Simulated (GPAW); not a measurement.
**HgS (Cinnabar): one start, several treatments of the self-energy**

It takes space group P3_221 (No. 154, trigonal). Conventional cell: a = 4.145 Å, b = 4.145 Å, c = 9.496 Å, α = 90.00°, β = 90.00°, γ = 120.00°. Hg has 2 S at 2.37 Å nearest. S has 2 Hg at 2.37 Å nearest. Farther neighbours and most contacts between anions are not listed.

```xyz
6
Lattice="4.1450 0.0000 0.0000 -2.0725 3.5897 0.0000 0.0000 0.0000 9.4960" Properties=species:S:1:pos:R:3 pbc="T T T"
Hg    2.9836    0.0000    6.3307
Hg   -1.4918    2.5838    3.1653
Hg    0.5807    1.0058    0.0000
S     2.0265    0.0000    1.5827
S    -1.0132    1.7550    7.9133
S     1.0593    1.8347    4.7480
```

```
method                         : DFT, PBE, plane waves, PAW (and 1 further level or step)
program                        : GPAW 26.7.0
settings of one run            : cutoff 450 eV, GPAW PAW setups 1.2.1 data release, 3×3×2 k-mesh, nbands 123
cost                           : 3 runs, 3.4 min in all on 4 MPI ranks of Arm Neoverse V1, shared host (the runs of this entry)
notes                          : The cell and positions come from the Crystallography Open Database and are kept as given unless a step says otherwise. Limits: no spin-orbit coupling. Bands and cutoff are finite, so the gap is not at the basis limit. The miss can reach some tenths of an eV and take either sign; the mesh is an error of its own. The 3×3×2 mesh is coarse for this cell, which bears on the long-range parts of exchange and screening. Mesh or cutoff lie under what a gap needs, so these runs test behaviour and cost; their gaps are not to be quoted.
G0W0, Godby-Needs plasmon pole : 2.307 eV
G0W0 with rALDA vertex         : 2.384 eV
known limits                   : not at the basis limit; no spin-orbit coupling; coarse k mesh
```

G0W0 with rALDA vertex: +0.076 eV against G0W0, Godby-Needs plasmon pole, at other bands or cutoff, so not like for like. With the rALDA kernel as a vertex the gap is 2.23 eV (in the polarisability), 2.39 eV (in the self-energy) and 2.32 eV (in both), against 2.31 eV without.

[Paths, hosts, dates, memory and timing lines, banners, echoed tables and standing remarks are left out of the program output.]

[Logs are printed without paths, hosts, clocks, repeated set-up lines and the standing remarks that a program may print on its own settings, such as how far it seeks lower states.]

[Runs of the session that timed out or met a known fault of the program may be left out.]

[Hosts, paths, dates, database ids (printed as entryN), source tags and the programs' standing remarks are cut or masked in the printed files.]
